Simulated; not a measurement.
# MgB2 (P6/mmm): phonon-mediated transition temperature

What Tc do the phonons of MgB2 (P6/mmm) give, and how does it depend on μ*? The cell shown first is a relaxed one, from steps not shown here.

Main program and level: unnamed code; DFT PBE, scalar-relativistic, plane waves, PAW; PAW set soft_1.

The experiments to compare with:

“Electronic structure of single-crystalline MgxAl1-xB2 probed by x-ray diffraction multipole refinements and polarization-dependent x-ray absorption spectroscopy” (2012, arxiv:1208.1684) reports for MgB2, by resistive transition (11B crystal grown in Mg flux, 10-90% width 1.8 K): superconducting transition temperature (superconducting transition) 38.8 K.

## (1) The cell after earlier relaxation steps

Symmetry: P6/mmm, No. 191, hexagonal system. Conventional cell: a = 3.078 Å, b = 3.078 Å, c = 3.515 Å, α = 90.00°, β = 90.00°, γ = 120.00°. Nearest to Mg lie 12 B at 2.50 Å. Nearest to B lie 3 B at 1.78 Å and 6 Mg at 2.50 Å. Farther neighbours are not listed.

## (2) Electron–phonon run: q 3×3×3, k 12×12×9, scattering 18×18×12

The run that gives the couplings also evaluates McMillan's and Allen and Dynes's formulas and, where asked, the Eliashberg equations, over a range of μ*.

File input.yaml:

```yaml
crystal:
  lattice:
    - [3.07814045, 0.0, 0.0]
    - [-1.539070225, 2.6657478261, 0.0]
    - [0.0, 0.0, 3.5147603747]
  atoms:
    - { symbol: Mg, position: [0.0, 0.0, 0.0] }
    - { symbol: B, position: [0.3333333333, 0.6666666667, 0.5] }
    - { symbol: B, position: [0.6666666667, 0.3333333333, 0.5] }
kpoints:
  mp_grid: { grid: [12, 12, 9] }
hamiltonian:
  xc: pbe
  pseudopotentials: { kind: paw, paw: { folder: soft_1 } }
scf:
  occupations: { method: methfessel_paxton, width: 0.2 }
output:
  eigenvalues: true
phonons:
  method: dfpt
  qmesh: [3, 3, 3]
  temperatures: { t_max: 1000, t_step: 50 }
  qpath:
    path:
      - [[0.0, 0.0, 0.0], [0.5, 0.0, 0.0], [0.33333333, 0.33333333, 0.0], [0.0, 0.0, 0.0], [0.0, 0.0, 0.5], [0.5, 0.0, 0.5], [0.33333333, 0.33333333, 0.5], [0.0, 0.0, 0.5]]
      - [[0.5, 0.0, 0.5], [0.5, 0.0, 0.0]]
    npoints: 6
  electrical_resistivity:
    mesh: [18, 18, 12]
    temperatures: [20.0, 50.0, 80.0, 100.0, 150.0, 200.0, 273.0, 300.0, 400.0, 500.0, 600.0, 800.0]
  superconductivity: { mesh: [18, 18, 12] }
```

The run is started by

```console
dft run input.yaml --threads 16 --pin off --max-ram 92160MiB --backend cuda --events-out ev --progress --plain --runs-dir out --max-vram 78GiB
```

Numbers of over 12 decimals in the logs are rounded to 6 here.

Output:

```text
Warning: phonons: the dynamical matrix that this run interpolates holds no multipole term above the dipole-dipole one, and a site of this crystal is no centre of inversion, so its interpolated transverse optical and acoustic branches and sound speeds can stay off near Gamma, and the density of states and the thermodynamics with them. What a run solves at a wave vector of phonons.qpoints, Gamma apart, where the deck admits one, is free of this, and under fd what a larger phonons.supercell samples
Engine: dft, aarch64-unknown-linux-gnu
Pseudopotentials: kind: paw
Pseudopotential: Mg, paw, valence charge 10, recommended cutoff 420 eV (normal), soft_1/Mg.paw
Pseudopotential: B, paw, valence charge 3, recommended cutoff 420 eV (normal), soft_1/B.paw
Functional definition: PBE
  parameter kappa = 0.804
  parameter beta = 0.066725
  exchange = pbe_x(kappa = kappa, mu = beta*pi^2/3)
  correlation = pbe_c(beta = beta)
[...]
Crystal: 3 atoms, lattice volume = 28.841 Å³
Basis set: ecut = 420 eV, 563 PW (Γ), exchange–correlation on 48×48×48 points (8 copies of the dense FFT grid, shifted against one another)
Bands: 12, of which v1, the nominal top of the filled ones, is band 8 counted from 1 (7 counted from 0)
Symmetry: 24 space group operations
k-points: 95 of 1296
Non-local potential: Mg, projectors of the file, l = 0: 3, l = 1: 2, l = 2: 1
Non-local potential: B, projectors of the file, l = 0: 2, l = 1: 2, l = 2: 1
PAW form: soft (Blöchl's): semilocal exchange-correlation on the pseudo side does not see the compensation charge
PAW one-centre angular grid: Mg, 110 points (default); XC on 64 Gauss nodes
PAW one-centre angular grid: B, 110 points (default); XC on 64 Gauss nodes
Initial density: superposition of atomic densities (chi_scale 0.1, normalization cell, long waves kept (reshape's long-wave potential 0.00 eV rms))
Initial wavefunctions: pseudopotential atomic-orbital guess
[...]
Functional: x = pbe(κ = 0.804, μ = 0.219515), c = pbe(β = 0.066725)
SCF iter   1: F=—  HF=-2237.068594 eV  |F-HF|=—  |Δ(HF+E_count)|=         —  Δρ=7.78e-2  dr2=2.93e0  ethr=3.10e-3  ⟨swp⟩=5.0  Hψ=5886  notcnv=0
preconditioner: auto → none  [insulator: Δε(μ)=0.286 eV  Ē_g=11.690 eV  σ=0.200 eV  W_gap=0.64  n_scr=8 (ndim 8)  ℏωp=19.6 eV  f_vac=0.000  D(μ)=0.44/eV (n_scr^D=0)  ε∞_Penn≈3.8]
SCF iter   2: F=—  HF=-2236.022358 eV  |F-HF|=—  |Δ(HF+E_count)|=    1.05e0  S|Δr|=    0.00e0  Δρ=1.54e-2  dr2=3.80e-2  ethr=3.10e-3  ⟨swp⟩=2.6  Hψ=2682  notcnv=0
[...]
SCF iter   8: F=-2236.025940 eV  HF=-2236.025940 eV  |F-HF|=4.55e-13  |Δ(HF+E_count)|=  2.34e-10  S|Δr|=    0.00e0  Δρ=6.05e-8  dr2=9.17e-13  ethr=1.00e-12  ⟨swp⟩=6.5  Hψ=6154  notcnv=0
SCF 1 converged in 8 iterations: F = -2236.025940 eV  dr2 = 9.17e-13
  greatest PAW one-centre occupation: 1.000 electrons in one spin orbital (limit 2), on the Mg atom at site 0 (counted from 0), in its partial waves of l = 0
[...]
iter 1 solved again at ethr=5.61e-8 eV; its pass at ethr=3.10e-3 eV (dr2=8.98e-6 eV) is discarded
SCF iter   1: F=—  HF=-2236.025912 eV  |F-HF|=—  |Δ(HF+E_count)|=         —  Δρ=3.27e-7  dr2=1.80e-11  ethr=5.61e-8  ⟨swp⟩=3.3  Hψ=9592  notcnv=0
eigensolver tolerance schedule: the retry pair's looser diagonalisation over-reported the residual by 499038.51 of it (diagonalisation noise at an unbounded share of the residual, at the tolerance the schedule requests for it); recorded, not acted on — ethr = c·dr2/N_el stays at c = 1.0e-1
preconditioner: auto → none  [metal: Δε(μ)=0.051 eV  Ē_g=11.199 eV  σ=0.200 eV  W_gap=0.21  n_scr=8 (ndim 8)  ℏωp=19.6 eV  f_vac=0.000  D(μ)=0.50/eV (n_scr^D=0)]
SCF iter   2: F=—  HF=-2236.025940 eV  |F-HF|=—  |Δ(HF+E_count)|=   2.85e-5  S|Δr|=    0.00e0  Δρ=1.87e-7  dr2=7.85e-12  ethr=1.00e-12  ⟨swp⟩=3.4  Hψ=6424  notcnv=0
SCF iter   3: F=-2236.025940 eV  HF=-2236.025940 eV  |F-HF|=1.82e-12  |Δ(HF+E_count)|=  1.68e-11  S|Δr|=    0.00e0  Δρ=1.06e-7  dr2=1.92e-12  ethr=1.00e-12  ⟨swp⟩=1.7  Hψ=2798  notcnv=0
SCF 2 converged in 3 iterations: F = -2236.025940 eV  dr2 = 1.92e-12
[...]
SCF 3 converged in 8 iterations: F = -2236.025940 eV  dr2 = 9.31e-13
[...]
SCF converged after 8 iterations
[...]
mean free path at 50 K (of a tensor a third of its trace): 13308 nm by what each carries, 9471 by the Fermi surface alone
  Hall coefficient in a weak field at 50 K (a third of the trace): -7.340e-11 m³/C (how far it moves between the two finest meshes is not known); by each state's relaxation time: -9.716e-11 m³/C; by a constant relaxation time: 1.450e-11 m³/C
  mean free path at 80 K (of a tensor a third of its trace): 1356 nm by what each carries, 1061 by the Fermi surface alone
  Hall coefficient in a weak field at 80 K (a third of the trace): -1.294e-11 m³/C (how far it moves between the two finest meshes is not known); by each state's relaxation time: -1.889e-11 m³/C; by a constant relaxation time: 1.433e-11 m³/C
  mean free path at 100 K (of a tensor a third of its trace): 535 nm by what each carries, 424 by the Fermi surface alone
  Hall coefficient in a weak field at 100 K (a third of the trace): 1.920e-12 m³/C (how far it moves between the two finest meshes is not known); by each state's relaxation time: 1.027e-12 m³/C; by a constant relaxation time: 1.424e-11 m³/C
  mean free path at 150 K (of a tensor a third of its trace): 123 nm by what each carries, 96.7 by the Fermi surface alone
  Hall coefficient in a weak field at 150 K (a third of the trace): 1.539e-11 m³/C (how far it moves between the two finest meshes is not known); by each state's relaxation time: 1.825e-11 m³/C; by a constant relaxation time: 1.411e-11 m³/C
  mean free path at 200 K (of a tensor a third of its trace): 51.1 nm by what each carries, 39.9 by the Fermi surface alone
  Hall coefficient in a weak field at 200 K (a third of the trace): 1.769e-11 m³/C (how far it moves between the two finest meshes is not known); by each state's relaxation time: 2.058e-11 m³/C; by a constant relaxation time: 1.407e-11 m³/C
  mean free path at 273 K (of a tensor a third of its trace): 22.8 nm by what each carries, 18.1 by the Fermi surface alone
  Hall coefficient in a weak field at 273 K (a third of the trace): 1.551e-11 m³/C (how far it moves between the two finest meshes is not known); by each state's relaxation time: 1.831e-11 m³/C; by a constant relaxation time: 1.408e-11 m³/C
  mean free path at 300 K (of a tensor a third of its trace): 18.4 nm by what each carries, 14.7 by the Fermi surface alone
  Hall coefficient in a weak field at 300 K (a third of the trace): 1.434e-11 m³/C (how far it moves between the two finest meshes is not known); by each state's relaxation time: 1.726e-11 m³/C; by a constant relaxation time: 1.409e-11 m³/C
  mean free path at 400 K (of a tensor a third of its trace): 10.4 nm by what each carries, 8.57 by the Fermi surface alone
  Hall coefficient in a weak field at 400 K (a third of the trace): 1.074e-11 m³/C (how far it moves between the two finest meshes is not known); by each state's relaxation time: 1.422e-11 m³/C; by a constant relaxation time: 1.407e-11 m³/C
  mean free path at 500 K (of a tensor a third of its trace): 7.25 nm by what each carries, 6.06 by the Fermi surface alone
  Hall coefficient in a weak field at 500 K (a third of the trace): 8.552e-12 m³/C (how far it moves between the two finest meshes is not known); by each state's relaxation time: 1.238e-11 m³/C; by a constant relaxation time: 1.399e-11 m³/C
  mean free path at 600 K (of a tensor a third of its trace): 5.60 nm by what each carries, 4.72 by the Fermi surface alone
  Hall coefficient in a weak field at 600 K (a third of the trace): 7.221e-12 m³/C (how far it moves between the two finest meshes is not known); by each state's relaxation time: 1.119e-11 m³/C; by a constant relaxation time: 1.383e-11 m³/C
  mean free path at 800 K (of a tensor a third of its trace): 3.92 nm by what each carries, 3.31 by the Fermi surface alone
  Hall coefficient in a weak field at 800 K (a third of the trace): 5.583e-12 m³/C (how far it moves between the two finest meshes is not known); by each state's relaxation time: 9.557e-12 m³/C; by a constant relaxation time: 1.338e-11 m³/C
  the resistivity times a path that all electrons share, by the Fermi surface of the deck's mesh alone (a third of the trace): 9.227e-16 Ω·m²
  not converged in the mesh (λ; λ_tr; the resistivity at 20 K by 77.78 %; the resistivity at 50 K by 13.65 %; the resistivity at 80 K by 7.58 %; the resistivity at 100 K by 8.07 %; the resistivity at 150 K by 8.66 %; the resistivity at 200 K by 8.63 %; the resistivity at 273 K by 8.34 %; the resistivity at 300 K by 8.23 %; the resistivity at 400 K by 7.96 %; the resistivity at 500 K by 7.88 %; the resistivity at 600  [...]
  vibrations of 27 cells: unjudged by the run; compare a larger repeat
  the changes of the potential over all sites missed a rigid shift's by 0.00 % (the site terms' by 0.00 %)
  at the force constants' own smearing the fine mesh and the k-points of their solves give squared frequencies that differ by 14.2 % of the larger at the most, at (0, 0, 0)
--- Superconductivity: potentials and phonons of a 3×3×3 supercell ---
           mesh         λ    ħω_log (meV)  μ* declared at (meV)
       18×18×12    0.6508          59.666               65.044
          9×9×6    0.6260          60.408               65.450
  λ by the species' shares of the modes' patterns: Mg 0.0821, B 0.5686
  with the Fermi level up to 101.4 meV (the hardest mode) off, states and modes as they are: density of states 0.3379 to 0.3585 /eV of one spin and cell, λ 0.6360 to 0.6681
  transition temperature on the deck's mesh (K), isotropic and anisotropic, restricted to the Fermi surface (FSR) and over the full bandwidth (FBW), and the last with the density of states resolved in a narrower window:
        μ*   McMillan   Allen–Dynes      iso. FSR      iso. FBW    aniso. FSR    aniso. FBW  narrow window
      0.08     23.798        24.602        23.602        23.572        43.595        43.586         43.586
      0.10     19.971        20.587        19.333        19.312        40.110        40.106         40.106
      0.12     16.421        16.885        15.500        15.484        36.930        36.929         36.930
      0.13     14.759        15.160        13.752        13.739        35.452        35.452         35.454
      0.14     13.179        13.523        12.120        12.109        34.047        34.048         34.049
      0.16     10.275        10.523         9.203         9.195        31.447        31.448         31.451
      0.20      5.577         5.694         4.751         4.745        27.029        27.029         27.033
  isotope coefficients −∂ln Tc/∂ln M under μ* = 0.13, the force constants as they are, of the isotropic transitions restricted to the Fermi surface and over the full bandwidth: Mg 0.049 and 0.049, B 0.347 and 0.346
  gaps at the Fermi level over the full bandwidth under μ* = 0.1, 10.026 K: 0.762 to 8.035 meV
  gaps at the Fermi level over the full bandwidth under μ* = 0.13, 8.863 K: 0.201 to 6.955 meV
  gaps at the Fermi level over the full bandwidth under μ* = 0.16, 7.862 K: -0.215 to 6.067 meV
  not converged in the mesh (λ, the transition temperature): between neighbouring meshes, the two finest first, λ moves by 3.81 % and the anisotropic transition temperature over the full bandwidth at μ* = 0.13 by 6.55 %; converged means that the two finest part by at most 2.00 % and 5.00 %
  vibrations of 27 cells: unjudged by the run; compare a larger repeat
  the changes of the potential over all sites missed a rigid shift's by 0.00 % (the site terms' by 0.00 %)
  at the force constants' own smearing the fine mesh and the k-points of their solves give squared frequencies that differ by 14.2 % of the larger at the most, at (0, 0, 0)
```

Elapsed: 30 s, on 1 × NVIDIA GB200 with 16 threads of Arm Neoverse V2, shared host; peak memory 3.2 GiB.

Numbers from this step:

```
volume per atom                                                                : 9.614 Å³/atom
metallic on mesh                                                               : yes
gap on the k-mesh                                                              : 0 eV
zero point energy                                                              : 0.2665 eV/cell
share of imaginary modes in the plain interpolation between solved wavevectors : 0
highest frequency, solved or plainly interpolated                              : 814.2 cm⁻¹
Debye temperature (second moment)                                              : 958 K
resistivity at 300 K                                                           : 6.323 μΩ cm, mean of the axes
coupling constant λ                                                            : 0.6508
density of states at the Fermi level                                           : 0.35 states/eV a spin and cell
log mean phonon energy ħω_log                                                  : 59.67 meV
transport coupling constant λ_tr                                               : 0.5791, 0.5791, 0.4153 (xx, yy, zz)
Drude plasma energy                                                            : 7.17, 7.17, 6.863 eV (xx, yy, zz)
resistivity times mean free path                                               : 8.491, 8.491, 10.7 × 10⁻¹⁶ Ω m² (xx, yy, zz)
second-moment phonon energy ħω₂                                                : 65.04 meV
```

Transition temperatures:

```csv
μ*,McMillan Tc (K),Allen–Dynes Tc (K),isotropic Fermi-surface Tc (K),isotropic full bandwidth Tc (K),anisotropic Fermi-surface Tc (K),anisotropic full bandwidth Tc (K),anisotropic narrow window Tc (K)
0.08,23.8,24.6,23.6,23.6,43.6,43.6,43.6
0.1,20,20.6,19.3,19.3,40.1,40.1,40.1
0.12,16.4,16.9,15.5,15.5,36.9,36.9,36.9
0.13,14.8,15.2,13.8,13.7,35.5,35.5,35.5
0.14,13.2,13.5,12.1,12.1,34,34,34
0.16,10.3,10.5,9.2,9.19,31.4,31.4,31.5
0.2,5.58,5.69,4.75,4.74,27,27,27
```

## (3) Coupling and resistivity: q 6×6×4, k 12×12×12, scattering 24×24×16

The next rung changes the q mesh, which sets the reach of the force constants and couplings; the k mesh of the density and its response; the scattering mesh, which samples the Fermi surface.

Changes to input.yaml since step 2:

```diff
@@ -10,3 +10,3 @@
 kpoints:
-  mp_grid: { grid: [12, 12, 9] }
+  mp_grid: { grid: [12, 12, 12] }
 hamiltonian:
@@ -20,3 +20,3 @@
   method: dfpt
-  qmesh: [3, 3, 3]
+  qmesh: [6, 6, 4]
   temperatures: { t_max: 1000, t_step: 50 }
@@ -28,4 +28,4 @@
   electrical_resistivity:
-    mesh: [18, 18, 12]
+    mesh: [24, 24, 16]
     temperatures: [20.0, 50.0, 80.0, 100.0, 150.0, 200.0, 273.0, 300.0, 400.0, 500.0, 600.0, 800.0]
-  superconductivity: { mesh: [18, 18, 12] }
+  superconductivity: { mesh: [24, 24, 16] }
```

Output:

```text
[...]
Crystal: 3 atoms, lattice volume = 28.841 Å³
Basis set: ecut = 420 eV, 563 PW (Γ), exchange–correlation on 48×48×48 points (8 copies of the dense FFT grid, shifted against one another)
Bands: 12, of which v1, the nominal top of the filled ones, is band 8 counted from 1 (7 counted from 0)
Symmetry: 24 space group operations
k-points: 133 of 1728
[...]
SCF iter   1: F=—  HF=-2237.066394 eV  |F-HF|=—  |Δ(HF+E_count)|=         —  Δρ=7.79e-2  dr2=2.94e0  ethr=3.10e-3  ⟨swp⟩=5.0  Hψ=8206  notcnv=0
[...]
SCF iter   2: F=—  HF=-2236.411270 eV  |F-HF|=—  |Δ(HF+E_count)|=   6.55e-1  S|Δr|=    0.00e0  Δρ=4.63e-2  dr2=1.15e0  ethr=3.10e-3  ⟨swp⟩=2.0  Hψ=3286  notcnv=0
[...]
SCF iter   9: F=-2236.025598 eV  HF=-2236.025598 eV  |F-HF|=2.73e-12  |Δ(HF+E_count)|=  1.28e-10  S|Δr|=    0.00e0  Δρ=1.14e-7  dr2=1.84e-12  ethr=1.00e-12  ⟨swp⟩=4.5  Hψ=7807  notcnv=0
SCF 1 converged in 9 iterations: F = -2236.025598 eV  dr2 = 1.84e-12
[...]
SCF iter   3: F=-2236.025598 eV  HF=-2236.025598 eV  |F-HF|=1.82e-12  |Δ(HF+E_count)|=  2.73e-12  S|Δr|=    0.00e0  Δρ=1.22e-7  dr2=2.00e-12  ethr=1.00e-12  ⟨swp⟩=1.9  Hψ=4006  notcnv=0
SCF 2 converged in 3 iterations: F = -2236.025598 eV  dr2 = 2.00e-12
[...]
SCF 3 converged in 9 iterations: F = -2236.025598 eV  dr2 = 1.83e-12
[...]
SCF converged after 9 iterations
[...]
vibrations of 144 cells: unjudged by the run; compare a larger repeat
[...]
--- Superconductivity: potentials and phonons of a 6×6×4 supercell ---
           mesh         λ    ħω_log (meV)  μ* declared at (meV)
       24×24×16    0.6233          60.281               65.447
        12×12×8    0.6000          60.395               65.584
          6×6×4    0.4376          61.361               67.132
  λ by the species' shares of the modes' patterns: Mg 0.0760, B 0.5474
[...]
0.08     21.615        22.296        21.354        21.309        39.341        39.625         39.595
      0.10     17.902        18.416        17.256        17.221        35.877        36.138         36.112
      0.12     14.491        14.873        13.615        13.588        32.733        32.971         32.950
      0.13     12.909        13.236        11.971        11.947        31.279        31.505         31.486
      0.14     11.414        11.692        10.446        10.425        29.902        30.116         30.100
      0.16      8.699         8.895         7.753         7.737        27.367        27.560         27.548
      0.20      4.434         4.521         3.763         3.753        23.113        23.266         23.261
[...]
vibrations of 144 cells: unjudged by the run; compare a larger repeat
[...]
```

The job ended after 2 min (1 × NVIDIA GB200 with 16 threads; peak memory 7 GiB; 12 min of CPU time).

This step gave:

* zero point energy: 0.2645 eV/cell
* highest frequency, solved or plainly interpolated: 837.7 cm⁻¹
* Debye temperature (second moment): 949 K
* resistivity at 300 K: 6.308 μΩ cm, mean of the axes
* coupling constant λ: 0.6233
* density of states at the Fermi level: 0.3502 states/eV a spin and cell
* log mean phonon energy ħω_log: 60.28 meV
* transport coupling constant λ_tr: 0.5641, 0.5641, 0.4121 (xx, yy, zz)
* Drude plasma energy: 7.158, 7.158, 6.791 eV (xx, yy, zz)
* resistivity times mean free path: 8.52, 8.52, 10.61 × 10⁻¹⁶ Ω m² (xx, yy, zz)
* second-moment phonon energy ħω₂: 65.45 meV

Transition temperatures:

```csv
μ*,McMillan Tc (K),Allen–Dynes Tc (K),isotropic Fermi-surface Tc (K),isotropic full bandwidth Tc (K),anisotropic Fermi-surface Tc (K),anisotropic full bandwidth Tc (K),anisotropic narrow window Tc (K)
0.08,21.6,22.3,21.4,21.3,39.3,39.6,39.6
0.1,17.9,18.4,17.3,17.2,35.9,36.1,36.1
0.12,14.5,14.9,13.6,13.6,32.7,33,32.9
0.13,12.9,13.2,12,11.9,31.3,31.5,31.5
0.14,11.4,11.7,10.4,10.4,29.9,30.1,30.1
0.16,8.7,8.9,7.75,7.74,27.4,27.6,27.5
0.2,4.43,4.52,3.76,3.75,23.1,23.3,23.3
```

(Continued in part 2 of 2.)

[Logs are printed without paths, hosts, clocks, repeated set-up lines and the standing remarks that a program may print on its own settings, such as how far it seeks lower states.]

[Hosts, paths, dates, database ids (printed as entryN), source tags and the programs' standing remarks are cut or masked in the printed files.]
